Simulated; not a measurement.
# Magnetic state of Gd2SO2 from several starts

Aim: find out whether Gd2SO2 carries moments, and which collinear order costs least.

Method: PBE with U = 6 eV on Gd f; plane-wave spin-polarised DFT, collinear, default PAW files, self-consistent single point.

Most raw output is cut from this account.

In doubt: couplings from runs with rigid moments are approximate, which bears on exchange couplings and what follows from them.

**1. Starting point**

It takes space group P-3m1 (No. 164, trigonal). The conventional cell has a = 3.851 Å, b = 3.851 Å, c = 6.664 Å, α = 90.00°, β = 90.00°, γ = 120.00°. Nearest to Gd lie 4 O at 2.33 to 2.40 Å and 3 S at 2.85 Å. Nearest to S lie 6 Gd at 2.85 Å. O has 4 Gd at 2.33 to 2.40 Å nearest. Farther neighbours and most contacts between anions are not listed.

**2. Start 1: ferro ++**

A self-consistent run from these starting moments shows which magnetic state they lead to.

All moments start parallel, the simplest order.

Contents of input.yaml:

```yaml
crystal:
  lattice:
    - [3.851, 0.0, 0.0]
    - [-1.9255, 3.33506383, 0.0]
    - [0.0, 0.0, 6.664]
  atoms:
    - { symbol: Gd, position: [0.6666666667, 0.3333333333, 0.268], spin: 7.0 }
    - { symbol: Gd, position: [0.3333333333, 0.6666666667, 0.732], spin: 7.0 }
    - { symbol: S, position: [0.0, 0.0, 0.0] }
    - { symbol: O, position: [0.3333333333, 0.6666666667, 0.372] }
    - { symbol: O, position: [0.6666666667, 0.3333333333, 0.628] }
magnetization:
  spin_polarized: true
kpoints:
  mp_grid: { grid: [8, 8, 4] }
hamiltonian:
  xc: pbe
  hubbard:
    sites: [{ species: Gd, l: f, u_eff: 6.0 }]
    projectors: ortho-atomic
scf:
  occupations: { method: fermi_dirac, width: 0.02 }
checkpoint:
  write: ground.run
  compress: false
  write_wavefunctions: false
  write_every: 100000
```

Launch:

```
dft run input.yaml --threads 4 --pin off --max-ram 8192MiB --backend cpu --events-out ev --progress --plain --runs-dir out
```

It took 5.6 s on 4 threads of Arm Neoverse V1, shared host; peak memory 0.56 GiB.

Site moment by atom:

```tsv
atom	site moment (μB)
Gd1	6.87
Gd2	6.87
S3	-0.03
O4	-0.04
O5	-0.04
```

The run ends ferromagnetic, with moments up to 6.87 μB.

**3. Run 2 (antiferro +−)**

Opposed moments come next; the k mesh has the same density, so that energies compare.

input.yaml: that of step 2 with these lines changed.

```diff
@@ -7,3 +7,3 @@
     - { symbol: Gd, position: [0.6666666667, 0.3333333333, 0.268], spin: 7.0 }
-    - { symbol: Gd, position: [0.3333333333, 0.6666666667, 0.732], spin: 7.0 }
+    - { symbol: Gd, position: [0.3333333333, 0.6666666667, 0.732], spin: -7.0 }
     - { symbol: S, position: [0.0, 0.0, 0.0] }
```

Elapsed: 9.1 s, on 4 threads; peak memory 0.5 GiB.

Site moment by atom:

```tsv
atom	site moment (μB)
Gd1	6.87
Gd2	-6.87
S3	0.00
O4	-0.03
O5	0.03
```

The run ends antiferromagnetic, with moments up to 6.87 μB, 0.994 meV an atom below the first run in free energy.

**4. Run 3 (antiferro q=(0,1/2,0) +−−+)**

Wavevectors q are in fractions of the reciprocal vectors of the first cell as typed.

This order needs a doubled cell of 10 atoms.

input.yaml, the sections that differ from step 3:

```yaml
crystal:
  lattice:
    - [3.851, 0.0, 0.0]
    - [-3.851, 6.67012766, 0.0]
    - [0.0, 0.0, 6.664]
  atoms:
    - { symbol: Gd, position: [0.6666666667, 0.1666666666, 0.268], spin: 7.0 }
    - { symbol: Gd, position: [0.6666666667, 0.6666666666, 0.268], spin: -7.0 }
    - { symbol: Gd, position: [0.3333333333, 0.3333333334, 0.732], spin: -7.0 }
    - { symbol: Gd, position: [0.3333333333, 0.8333333333, 0.732], spin: 7.0 }
    - { symbol: S, position: [0.0, 0.0, 0.0] }
    - { symbol: S, position: [0.0, 0.5, 0.0] }
    - { symbol: O, position: [0.3333333333, 0.3333333334, 0.372] }
    - { symbol: O, position: [0.3333333333, 0.8333333333, 0.372] }
    - { symbol: O, position: [0.6666666667, 0.1666666666, 0.628] }
    - { symbol: O, position: [0.6666666667, 0.6666666666, 0.628] }
kpoints:
  mp_grid: { grid: [8, 4, 4] }
# magnetization, hamiltonian, scf, checkpoint: as in step 3
```

It took 79 s on 4 threads; peak memory 1.3 GiB.

Site moment by atom:

```tsv
atom	site moment (μB)
Gd1	6.87
Gd2	-6.87
Gd3	-6.87
Gd4	6.87
S5	-0.01
S6	0.01
O7	0.00
O8	0.00
O9	0.00
O10	0.00
```

The run ends antiferromagnetic, with moments up to 6.87 μB, 0.773 meV an atom below the first run in free energy.

**5. Run 4 (antiferro q=(0,0,1/2) +−−+)**

The cell is doubled to 10 atoms to hold this order.

This run holds the same structure in another cell (b 7.702 → 3.851 Å, c 6.664 → 13.328 Å).

input.yaml, the sections that differ from step 4:

```yaml
crystal:
  lattice:
    - [3.851, 0.0, 0.0]
    - [-1.9255, 3.33506383, 0.0]
    - [0.0, 0.0, 13.328]
  atoms:
    - { symbol: Gd, position: [0.6666666667, 0.3333333333, 0.134], spin: 7.0 }
    - { symbol: Gd, position: [0.6666666667, 0.3333333333, 0.634], spin: -7.0 }
    - { symbol: Gd, position: [0.3333333333, 0.6666666667, 0.366], spin: -7.0 }
    - { symbol: Gd, position: [0.3333333333, 0.6666666667, 0.866], spin: 7.0 }
    - { symbol: S, position: [0.0, 0.0, 0.0] }
    - { symbol: S, position: [0.0, 0.0, 0.5] }
    - { symbol: O, position: [0.3333333333, 0.6666666667, 0.186] }
    - { symbol: O, position: [0.3333333333, 0.6666666667, 0.686] }
    - { symbol: O, position: [0.6666666667, 0.3333333333, 0.314] }
    - { symbol: O, position: [0.6666666667, 0.3333333333, 0.814] }
kpoints:
  mp_grid: { grid: [8, 8, 2] }
# magnetization, hamiltonian, scf, checkpoint: as in step 4
```

Elapsed: 28 s, on 4 threads; peak memory 0.86 GiB.

The run ends antiferromagnetic, with moments up to 6.87 μB, 0.289 meV an atom below the first run in free energy.

**6. Order 5, typed as antiferro q=(0,1/2,1/2) +−−+**

The cell is doubled to 10 atoms to hold this order.

This run holds the same structure in another cell (b 3.851 → 7.702 Å, c 13.328 → 7.697 Å, α 90.0 → 60.0°, β 90.0 → 104.5°).

input.yaml, the sections that differ from step 5:

```yaml
crystal:
  lattice:
    - [3.851, 0.0, 0.0]
    - [-3.851, 6.67012766, 0.0]
    - [-1.9255, 3.33506383, 6.664]
  atoms:
    - { symbol: Gd, position: [0.6666666667, 0.0326666666, 0.268], spin: 7.0 }
    - { symbol: Gd, position: [0.6666666667, 0.5326666666, 0.268], spin: -7.0 }
    - { symbol: Gd, position: [0.3333333333, 0.9673333334, 0.732], spin: -7.0 }
    - { symbol: Gd, position: [0.3333333333, 0.4673333333, 0.732], spin: 7.0 }
    - { symbol: S, position: [0.0, 0.0, 0.0] }
    - { symbol: S, position: [0.0, 0.5, 0.0] }
    - { symbol: O, position: [0.3333333333, 0.1473333333, 0.372] }
    - { symbol: O, position: [0.3333333333, 0.6473333334, 0.372] }
    - { symbol: O, position: [0.6666666667, 0.8526666666, 0.628] }
    - { symbol: O, position: [0.6666666667, 0.3526666666, 0.628] }
kpoints:
  mp_grid: { grid: [8, 4, 8] }
# magnetization, hamiltonian, scf, checkpoint: as in step 5
```

Elapsed: 2.1 min, on 4 threads; peak memory 2 GiB.

The run ends antiferromagnetic, with moments up to 6.87 μB, 1.16 meV an atom below the first run in free energy.

**7. The states side by side**

Lowest of the starts tried; no proof of the ground state. Ranking, by row:

```tsv
typed order	final state	order kept	energy over the lowest (meV an atom)	energy (meV a magnetic atom)	largest moment (μB)	net moment (μB a cell)	atoms
antiferro q=(0,1/2,1/2) +--+	antiferromagnetic	yes	0	0	6.87	0	10
antiferro +-	antiferromagnetic	yes	0.17	0.425	6.87	0	5
antiferro q=(0,1/2,0) +--+	antiferromagnetic	yes	0.391	0.979	6.868	0	10
antiferro q=(0,0,1/2) +--+	antiferromagnetic	yes	0.875	2.187	6.868	0	10
ferro ++	ferromagnetic	yes	1.164	2.91	6.867	14	5
```

**8. Against a Heisenberg model**

Couplings from a run on the lowest state (rigid moments), the nearest shells, then any above a tenth of the largest J:

```tsv
pair	distance (Å)	mean J (meV)	range within the shell (meV)
Gd–Gd	3.81	-0.140	0
Gd–Gd	3.85	-0.149	0.0077
Gd–Gd	4.21	-0.105	0
Gd–Gd	5.42	-0.00406	0
Gd–Gd	5.70	-0.158	0
Gd–Gd	6.65	6.0e-4	0
Gd–Gd	6.66	1.0e-3	0
Gd–Gd	6.88	0.00232	0
```

With E = −Σ J e·e over ordered pairs, summed pair by pair out to 10.01 Å, the orders cost (meV a magnetic atom):

```tsv
typed order	self-consistent	from the couplings
antiferro q=(0,1/2,1/2) +--+	0.0	0.0
antiferro +-	0.4	0.5
antiferro q=(0,1/2,0) +--+	1.0	0.8
antiferro q=(0,0,1/2) +--+	2.2	2.1
ferro ++	2.9	2.9
```

**9. Outcome**

```json
{
  "lowest state found": "antiferromagnetic (typed antiferro q=(0,1/2,1/2) +−−+)",
  "largest site moment in that state": "6.87 μB",
  "net moment a cell in that state": "0 μB",
  "next state": "antiferromagnetic, 0.425 meV a magnetic atom higher"
}
```

What this shows: Of the runs that finished, the antiferromagnetic state from the start «antiferro q=(0,1/2,1/2) +−−+» lies lowest, with moments up to 6.87 μB, 0.43 meV a magnetic atom below the next, another antiferromagnetic state. The two lowest states lie so close that the mesh, the functional or spin–orbit coupling could swap them. The moments on Gd change by no more than 1 % between the orders, so they keep their size. The couplings rank the orders as the self-consistent runs do; the largest miss is 0.211 meV, on an order at 0.979 meV.

Caveats: The k meshes of the cells are not all equivalent, which blurs small differences. Only 5 distinct collinear end states were compared; further patterns, canted and longer-period orders are not in the ranking. The cell is a database entry; whether it is the phase that this substance takes at low temperature was not checked, so the results belong to this structure alone. The 4f shell is half filled, so it carries no orbital moment to first order.

[Logs and program files are shortened in this print: banners, set-up blocks, solver, clock and traceback lines can be left out without a mark of their own.]

[Logs are printed without paths, hosts, clocks, repeated set-up lines and the standing remarks that a program may print on its own settings, such as how far it seeks lower states.]

[Hosts, paths, dates, database ids (printed as entryN), source tags and the programs' standing remarks are cut or masked in the printed files.]

[Where a cell is said to come from a database of computed structures, the database is the Materials Project.]
